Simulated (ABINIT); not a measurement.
# Au (Gold): phonons and their coupling to the electrons, part 5 of 5

Aim: phonons of metallic Au (Gold) and how strongly they couple to the electrons.

ABINIT 10.8.3; DFT LDA, scalar-relativistic, plane waves, PseudoDojo norm-conserving pseudopotentials.

So far, electron-phonon coupling constant: step 10 (electron-phonon sums) 0.162. Also logarithmic mean frequency weighted by the coupling (K): step 10 120. The relaxed cell has a = 4.045 Å (conventional setting).

The database entry behind the starting cell differs from later determinations by our own check (0.1 to 0.3 % short, probably kX units), so it need not match the best structure at ambient conditions.

## 11. Electron-phonon sums

The same sum with Gaussians of 0.14 eV shows how far λ hangs on the way of summing.

File eph.abi:

```
# electron-phonon driver
optdriver 7
eph_task 1
getwfk_filepath "nscfo_WFK"
getddb_filepath "all_DDB"
getdvdb_filepath "all_DVDB"
ddb_ngqpt 4 4 4
eph_intmeth 1
eph_fsmear 0.005
eph_fsewin 0.15
symdynmat 0
dipdip 0
dipquad 0
quadquad 0
ph_ngqpt 12 12 12
ph_nqshift 1
ph_qshift 0.0 0.0 0.0
ph_intmeth 1
ph_smear 3.0 meV
ph_ndivsm 8
ph_nqpath 3
ph_qpath 
    0.0 0.0 0.0
    0.5 0.0 0.5
    0.625 0.25 0.625
prtphdos 0

# basis, mesh and filling
ecut 32.0
ngkpt 24 24 24
nshiftk 1
shiftk 0.0 0.0 0.0
istwfk *1
occopt 7
tsmear 0.01
nband 16
nstep 100
diemac 1000000.0
prtebands 0
prtgsr 0

# cell and atoms
acell 3*1.0 Angstrom
rprim 
    0.0 2.022567032 2.022567032
    2.022567032 0.0 2.022567032
    2.022567032 2.022567032 0.0
ntypat 1
znucl 79
natom 1
typat 1
xred 
    0.0 0.0 0.0
pp_dirpath "./pseudo"
pseudos "Au.upf"
```

Launch:

```console
OMP_NUM_THREADS=1 mpirun -n 8 abinit eph.abi > eph.log
```

eph.abo, the main output file:

```text
[banners, grids, parts of the stress and lines that vanish by symmetry left out]
- input  file    -> eph.abi
- output file    -> eph.abo
- root for input  files -> ephi
- root for output files -> epho

 Symmetries : space group Fm -3 m (#225); Bravais cF (face-center cubic)
================================================================================
 Values of the parameters that define the memory need of the present run
     intxc =       0    ionmov =       0      iscf =       7    lmnmax =       7
     lnmax =       7     mgfft =      30  mpssoang =       4    mqgrid =    3001
     natom =       1  nloc_mem =       1    nspden =       1   nspinor =       1
    nsppol =       1      nsym =      48    n1xccc =    2501    ntypat =       1
    occopt =       7   xclevel =       1
-    mband =          16        mffmem =           1         mkmem =          52
       mpw =         982          nfft =       27000          nkpt =         413
================================================================================
================================================================================

--------------------------------------------------------------------------------
------------- Echo of variables that govern the present computation ------------
--------------------------------------------------------------------------------
-
- outvars: echo of selected default values
-   iomode0 =  0 , fftalg0 =312 , wfoptalg0 =  0
-
- outvars: echo of global parameters not present in the input file
-  max_nthreads =    1
-
 -outvars: echo values of preprocessed input variables --------
            acell      1.8897261259E+00  1.8897261259E+00  1.8897261259E+00 Bohr
              amu      1.96966540E+02
        ddb_ngqpt        4    4    4
           dipdip           0
          dipquad           0
             ecut      3.20000000E+01 Hartree
       eph_fsewin      1.50000000E-01 Hartree
       eph_fsmear      5.00000000E-03 Hartree
      eph_intmeth           1
-          fftalg         312
           istwfk        1    0    0    0    0    0    0    0    0    0
                         0    0    1    0    0    0    0    0    0    0
                         0    0    0    0    0    0    0    0    0    0
                         0    0    0    0    0    0    0    0    0    0
                         0    0    0    0    0    0    0    0    0    0
                       outvar_i_n : Printing only first  50 k-points.
              ixc       -1012
              kpt      0.00000000E+00  0.00000000E+00  0.00000000E+00
                       4.16666667E-02  0.00000000E+00  0.00000000E+00
                       8.33333333E-02  0.00000000E+00  0.00000000E+00
                       1.25000000E-01  0.00000000E+00  0.00000000E+00
                       [...]
                       outvar_i_n : Printing only first  50 k-points.
         kptrlatt       24    0    0      0   24    0      0    0   24
          kptrlen      1.29726300E+02
P           mkmem          52
            natom           1
            nband          16
            ngfft          30      30      30
             nkpt         413
            nstep         100
             nsym          48
           ntypat           1
              occ      2.000000  2.000000  2.000000  2.000000  2.000000  2.000000
                       2.000000  2.000000  2.000000  1.000000  0.000000  0.000000
                       0.000000  0.000000  0.000000  0.000000
                       2.000000  2.000000  2.000000  2.000000  2.000000  2.000000
                       [...]
                       prtocc : prtvol=0, do not print more k-points.
           occopt           7
        optdriver           7
       ph_intmeth        1
        ph_ndivsm           8
         ph_ngqpt       12   12   12
        ph_nqpath           3
         ph_smear      1.10247967E-04 Hartree
        prtebands           0
           prtgsr           0
         prtphdos           0
         quadquad           0
            rprim      0.0000000000E+00  2.0225670320E+00  2.0225670320E+00
                       2.0225670320E+00  0.0000000000E+00  2.0225670320E+00
                       2.0225670320E+00  2.0225670320E+00  0.0000000000E+00
          spgroup         225
        symdynmat        0
           symrel      1  0  0   0  1  0   0  0  1      -1  0  0   0 -1  0   0  0 -1
                       0 -1  1   0 -1  0   1 -1  0       0  1 -1   0  1  0  -1  1  0
                      -1  0  0  -1  0  1  -1  1  0       1  0  0   1  0 -1   1 -1  0
                       0  1 -1   1  0 -1   0  0 -1       0 -1  1  -1  0  1   0  0  1
                       [...]
            typat      1
              wtk        0.00007    0.00058    0.00058    0.00058    0.00058    0.00058
                         0.00058    0.00058    0.00058    0.00058    0.00058    0.00058
                         0.00029    0.00043    0.00174    0.00174    0.00174    0.00174
                         0.00174    0.00174    0.00174    0.00174    0.00174    0.00174
                       [...]
                       outvars : Printing only first  50 k-points.
            znucl       79.00000

================================================================================

 chkinp: Checking input parameters for consistency.

================================================================================
== DATASET  1 ==================================================================
-   mpi_nproc: 8, omp_nthreads: 1 (-1 if OMP is not activated)

--- !DatasetInfo
iteration_state: {dtset: 1, }
dimensions: {natom: 1, nkpt: 413, mband: 16, nsppol: 1, nspinor: 1, nspden: 1, mpw: 982, }
cutoff_energies: {ecut:  32.0, pawecutdg:  -1.0, }
electrons: {nelect:   1.90000000E+01, charge:   0.00000000E+00, occopt:   7.00000000E+00, tsmear:   1.00000000E-02, }
meta: {optdriver: 7, eph_task: 1, }
...

 mkfilename: getwfk from: nscfo_WFK

 mkfilename: getddb from: all_DDB

 mkfilename: getdvdb from: all_DVDB

- Reading GS states from WFK file: nscfo_WFK
- Reading DDB from file: all_DDB
- Reading DVDB from file: all_DVDB

  ==== Info on the Cryst% object ====
 Real(R)+Recip(G) space primitive vectors, cartesian coordinates (Bohr,Bohr^-1):
 R(1)=  0.0000000  3.8220978  3.8220978  G(1)= -0.1308182  0.1308182  0.1308182
 R(2)=  3.8220978  0.0000000  3.8220978  G(2)=  0.1308182 -0.1308182  0.1308182
 R(3)=  3.8220978  3.8220978  0.0000000  G(3)=  0.1308182  0.1308182 -0.1308182
 Unit cell volume ucvol=  1.1166971E+02 bohr^3
 Angles (23,13,12)=  6.00000000E+01  6.00000000E+01  6.00000000E+01 degrees
 Time-reversal symmetry is present
 Reduced atomic positions [iatom, xred, symbol]:
    1)    0.0000000  0.0000000  0.0000000  Au

 DDB file with 8 blocks has been read.
- Cannot find dielectric tensor and Born effective charges in DDB file: all_DDB
 Values initialized with zeros.
- Cannot find quadrupole tensor in DDB file: all_DDB
 Values initialized with zeros.
       Homogeneous q point set in the B.Z.
 Grid q points  :       64
  1)   0.00000000E+00  0.00000000E+00  0.00000000E+00
  2)   2.50000000E-01  0.00000000E+00  0.00000000E+00
  3)   5.00000000E-01  0.00000000E+00  0.00000000E+00
  4)  -2.50000000E-01  0.00000000E+00  0.00000000E+00
  5)   0.00000000E+00  2.50000000E-01  0.00000000E+00
  6)   2.50000000E-01  2.50000000E-01  0.00000000E+00
  7)   5.00000000E-01  2.50000000E-01  0.00000000E+00
  8)  -2.50000000E-01  2.50000000E-01  0.00000000E+00
  9)   0.00000000E+00  5.00000000E-01  0.00000000E+00
 10)   2.50000000E-01  5.00000000E-01  0.00000000E+00
 11)   5.00000000E-01  5.00000000E-01  0.00000000E+00
 12)  -2.50000000E-01  5.00000000E-01  0.00000000E+00
 13)   0.00000000E+00 -2.50000000E-01  0.00000000E+00
 14)   2.50000000E-01 -2.50000000E-01  0.00000000E+00
[...]
58)   2.50000000E-01  5.00000000E-01 -2.50000000E-01
 59)   5.00000000E-01  5.00000000E-01 -2.50000000E-01
 60)  -2.50000000E-01  5.00000000E-01 -2.50000000E-01
 61)   0.00000000E+00 -2.50000000E-01 -2.50000000E-01
 62)   2.50000000E-01 -2.50000000E-01 -2.50000000E-01
 63)   5.00000000E-01 -2.50000000E-01 -2.50000000E-01
 64)  -2.50000000E-01 -2.50000000E-01 -2.50000000E-01

 The interatomic forces have been obtained

--- Pseudopotential description ------------------------------------------------
- pspini: atom type   1  psp file is ./pseudo/Au.upf

   6.12821079E+02                                ecore*ucvol(ha*bohr**3)
--------------------------------------------------------------------------------

 Linear tetrahedron method.
 Mesh step:  10.0 (meV) with npts: 14764
 From emin: ***** to emax:  45.8 (eV)
 Number of k-points in the IBZ: 413
 Fermi level:   1.33078096E+01 (eV)
 Total electron DOS at Fermi level in states/eV:   2.81173241E-01
 Total number of electrons at eF:   19.0

- Writing electron DOS to file: epho_EDOS

 ==== Fermi surface info ====
 FS integration done with gaussian method and broadening:  0.1 (meV)
 Total number of k-points in the full mesh: 13824
 For spin: 1
    Number of BZ k-points close to the Fermi surface: 13824 [100.0 %]
    Maximum number of bands crossing the Fermi level: 5
    min band: 7
    Max band: 11

 q-point =    0.000000E+00    0.000000E+00    0.000000E+00
 Mode number    Frequency (Ha)  Linewidth (Ha)  Lambda(q,n)
    1        0.000000E+00    0.000000E+00    0.000000E+00
    2        0.000000E+00    0.000000E+00    0.000000E+00
    3        0.000000E+00    0.000000E+00    0.000000E+00

 q-point =    2.500000E-01    0.000000E+00    0.000000E+00
 Mode number    Frequency (Ha)  Linewidth (Ha)  Lambda(q,n)
    1        1.753205E-04    2.705829E-08    3.662356E-02
    2        1.753205E-04    2.705837E-08    3.662366E-02
    3        5.007764E-04    2.148412E-07    3.564144E-02

 q-point =    5.000000E-01    0.000000E+00    0.000000E+00
 Mode number    Frequency (Ha)  Linewidth (Ha)  Lambda(q,n)
    1        2.793972E-04    2.384427E-07    1.270765E-01
    2        2.793972E-04    2.384431E-07    1.270767E-01
    3        7.313088E-04    6.153489E-07    4.786801E-02

 q-point =    2.500000E-01    2.500000E-01    0.000000E+00
 Mode number    Frequency (Ha)  Linewidth (Ha)  Lambda(q,n)
    1        2.606761E-04    1.228360E-07    7.520537E-02
    2        2.606761E-04    1.228360E-07    7.520537E-02
    3        5.224733E-04    2.493982E-07    3.800937E-02

 q-point =    5.000000E-01    2.500000E-01    0.000000E+00
 Mode number    Frequency (Ha)  Linewidth (Ha)  Lambda(q,n)
    1        3.305233E-04    2.948037E-07    1.122676E-01
[...]
q-point =   -2.500000E-01    2.500000E-01    0.000000E+00
 Mode number    Frequency (Ha)  Linewidth (Ha)  Lambda(q,n)
[...]
3        6.107226E-04    5.209739E-07    5.811035E-02

 q-point =    5.000000E-01    5.000000E-01    0.000000E+00
 Mode number    Frequency (Ha)  Linewidth (Ha)  Lambda(q,n)
    1        4.030657E-04    4.015490E-07    1.028282E-01
    2        4.030657E-04    4.015490E-07    1.028282E-01
    3        7.091926E-04    1.714395E-08    1.418103E-03

 q-point =   -2.500000E-01    5.000000E-01    2.500000E-01
 Mode number    Frequency (Ha)  Linewidth (Ha)  Lambda(q,n)
    1        3.975126E-04    1.274932E-07    3.356686E-02
    2        5.593832E-04    1.239661E-07    1.648199E-02
    3        5.593832E-04    1.239677E-07    1.648220E-02

 lambda=   0.1910

== END DATASET(S) ==============================================================
================================================================================

 -outvars: echo values of variables after computation
            acell      1.8897261259E+00  1.8897261259E+00  1.8897261259E+00 Bohr
           etotal      0.0000000000E+00
            fcart      0.0000000000E+00  0.0000000000E+00  0.0000000000E+00
           strten      0.0000000000E+00  0.0000000000E+00  0.0000000000E+00
================================================================================
```

It took 1.8 min on 8 MPI ranks of AMD EPYC 9B14 (Zen 4), shared host; 15 min of CPU time.

This step gave:

* electron-phonon coupling constant: 0.191
* logarithmic mean frequency weighted by the coupling: 116.6 K

Couplings of single modes at the solved wavevectors; frequencies and widths converted from Hartree. Mode couplings:

```
 q (fractions)  mode  frequency (cm⁻¹)  lambda  linewidth (GHz)
      0.25 0 0     1              38.5  0.0366             0.18
      0.25 0 0     2              38.5  0.0366             0.18
      0.25 0 0     3             109.9  0.0356             1.41
       0.5 0 0     1              61.3  0.1271             1.57
       0.5 0 0     2              61.3  0.1271             1.57
       0.5 0 0     3             160.5  0.0479             4.05
   0.25 0.25 0     1              57.2  0.0752             0.81
   0.25 0.25 0     2              57.2  0.0752             0.81
   0.25 0.25 0     3             114.7   0.038             1.64
    0.5 0.25 0     1              72.5  0.1123             1.94
    0.5 0.25 0     2              90.5  0.1096             2.95
    0.5 0.25 0     3             143.8  0.0186             1.26
  -0.25 0.25 0     1              56.6  0.0343             0.36
  -0.25 0.25 0     2              91.5   0.093             2.56
  -0.25 0.25 0     3               134  0.0581             3.43
     0.5 0.5 0     1              88.5  0.1028             2.64
     0.5 0.5 0     2              88.5  0.1028             2.64
     0.5 0.5 0     3             155.6  0.0014             0.11
-0.25 0.5 0.25     1              87.2  0.0336             0.84
-0.25 0.5 0.25     2             122.8  0.0165             0.82
-0.25 0.5 0.25     3             122.8  0.0165             0.82
```

ω_log is not in the output file: it is worked out here from the mode couplings with the weights of the stars. The run also writes an interpolated α²F; it is smeared by 3 meV, which distorts soft spectra, and is not used here.

λ sums to 0.19 on the q mesh, where the acoustic modes at Γ count as zero, against 0.16 by tetrahedra; the strongest single coupling, 0.13, is that of mode 1 at q = (0.5 0 0).

## 12. Electron-phonon sums

The same sum with Gaussians of 0.27 eV shows how far λ hangs on the way of summing.

eph.abi: that of step 11 with these lines changed.

```diff
@@ -8,3 +8,3 @@
 eph_intmeth 1
-eph_fsmear 0.005
+eph_fsmear 0.01
 eph_fsewin 0.15
```

eph.abo, the main output file:

```text
[banners, grids, parts of the stress and lines that vanish by symmetry left out]
- input  file    -> eph.abi
- output file    -> eph.abo
- root for input  files -> ephi
[...]
Symmetries : space group Fm -3 m (#225); Bravais cF (face-center cubic)
[...]
mpw =         982          nfft =       27000          nkpt =         413
[...]
== DATASET  1 ==================================================================
[...]
cutoff_energies: {ecut:  32.0, pawecutdg:  -1.0, }
[...]
Total number of k-points in the full mesh: 13824
[...]
lambda=   0.1860
[...]
fcart      0.0000000000E+00  0.0000000000E+00  0.0000000000E+00
           strten      0.0000000000E+00  0.0000000000E+00  0.0000000000E+00
================================================================================

[key lines of the parts left out:]
Fermi level:   1.33078096E+01 (eV)
```

It took 1.8 min on 8 MPI ranks; 14 min of CPU time.

Numbers from this step:

| Item | Value |
| --- | --- |
| electron-phonon coupling constant | 0.186 |
| logarithmic mean frequency weighted by the coupling | 113.4 K |

Couplings of single modes at the solved wavevectors; frequencies and widths converted from Hartree. Mode couplings:

```
 q (fractions)  mode  frequency (cm⁻¹)  lambda  linewidth (GHz)
      0.25 0 0     1              38.5  0.0726             0.35
      0.25 0 0     2              38.5  0.0726             0.35
      0.25 0 0     3             109.9  0.0374             1.48
       0.5 0 0     1              61.3   0.054             0.67
       0.5 0 0     2              61.3   0.054             0.67
       0.5 0 0     3             160.5  0.0268             2.27
   0.25 0.25 0     1              57.2    0.06             0.64
   0.25 0.25 0     2              57.2    0.06             0.64
   0.25 0.25 0     3             114.7  0.0361             1.56
    0.5 0.25 0     1              72.5  0.1102              1.9
    0.5 0.25 0     2              90.5  0.0858             2.31
    0.5 0.25 0     3             143.8  0.0191             1.29
  -0.25 0.25 0     1              56.6  0.0569              0.6
  -0.25 0.25 0     2              91.5  0.0841             2.31
  -0.25 0.25 0     3               134  0.0414             2.44
     0.5 0.5 0     1              88.5  0.0755             1.94
     0.5 0.5 0     2              88.5  0.0755             1.94
     0.5 0.5 0     3             155.6  0.0229             1.82
-0.25 0.5 0.25     1              87.2   0.099             2.47
-0.25 0.5 0.25     2             122.8  0.0419             2.08
-0.25 0.5 0.25     3             122.8  0.0419             2.08
```

ω_log is not in the output file: it is worked out here from the mode couplings with the weights of the stars. The run also writes an interpolated α²F; it is smeared by 3 meV, which distorts soft spectra, and is not used here.

λ sums to 0.19 on the q mesh, where the acoustic modes at Γ count as zero, against 0.16 by tetrahedra; the strongest single coupling, 0.11, is that of mode 1 at q = (0.5 0.25 0).

## 13. The ways of summing compared

On a dense enough mesh, tetrahedra and narrow Gaussians give the same coupling.

λ by way of summing:

```
Fermi-surface sums  lambda (q mesh)  ω_log (K)  CPU time (s)
        tetrahedra           0.1623      120.2         287.6
 Gaussian 0.005 Ha            0.191      116.6         875.8
  Gaussian 0.01 Ha            0.186      113.4         860.6
```

An estimate of Tc was made after this but is left out, as negligible.

On the q mesh λ spans 0.16 to 0.19, the two Gaussian sums agreeing with each other and not with the tetrahedra, so it is not settled.

## 14. Outcome

| Quantity | Value |
| --- | --- |
| space group after relaxation | Fm-3m |
| volume per atom | 16.5 Å³ |
| q mesh | 4×4×4 |
| lowest mode on the q mesh (acoustic ones at the zone centre apart) | 38.5 cm⁻¹ |
| zero-point energy per atom | 17.2 meV |
| heat capacity at 300 K | 24.5 J/(mol atoms K) |
| vibrational entropy at 300 K | 47.4 J/(mol atoms K) |
| electron-phonon coupling constant | 0.162 |
| logarithmic mean frequency weighted by the coupling | 120.2 K |
| density of states at the Fermi level | 0.281 states/eV/cell |
| imaginary modes on the q mesh | none |

In words: These meshes don't fix the electron-phonon coupling of Au (Gold): λ on the q mesh runs from 0.16 to 0.19 with the way of summing, weak coupling throughout. Au (Gold) is dynamically stable on the 4×4×4 mesh; its spectrum reaches 160 cm⁻¹. The base run prints -1.7 GPa, mostly the error of a finite basis; the relaxation, with a smoothed and higher cutoff, had brought the cell to rest. An error of this size shows a cutoff that is short for these files. These are harmonic frequencies at zero temperature: anharmonic shifts and linewidths and thermal expansion are left out. Spin-orbit coupling is left out, which can matter for the heavy elements here. In a metal the frequencies hang on the k mesh and the smearing, most of all near Kohn anomalies.

[Host names and launcher messages were left out of these logs when they were recorded.]

[Logs are printed without paths, hosts, clocks, repeated set-up lines and the standing remarks that a program may print on its own settings, such as how far it seeks lower states.]

[Hosts, paths, dates, database ids (printed as entryN), source tags and the programs' standing remarks are cut or masked in the printed files.]
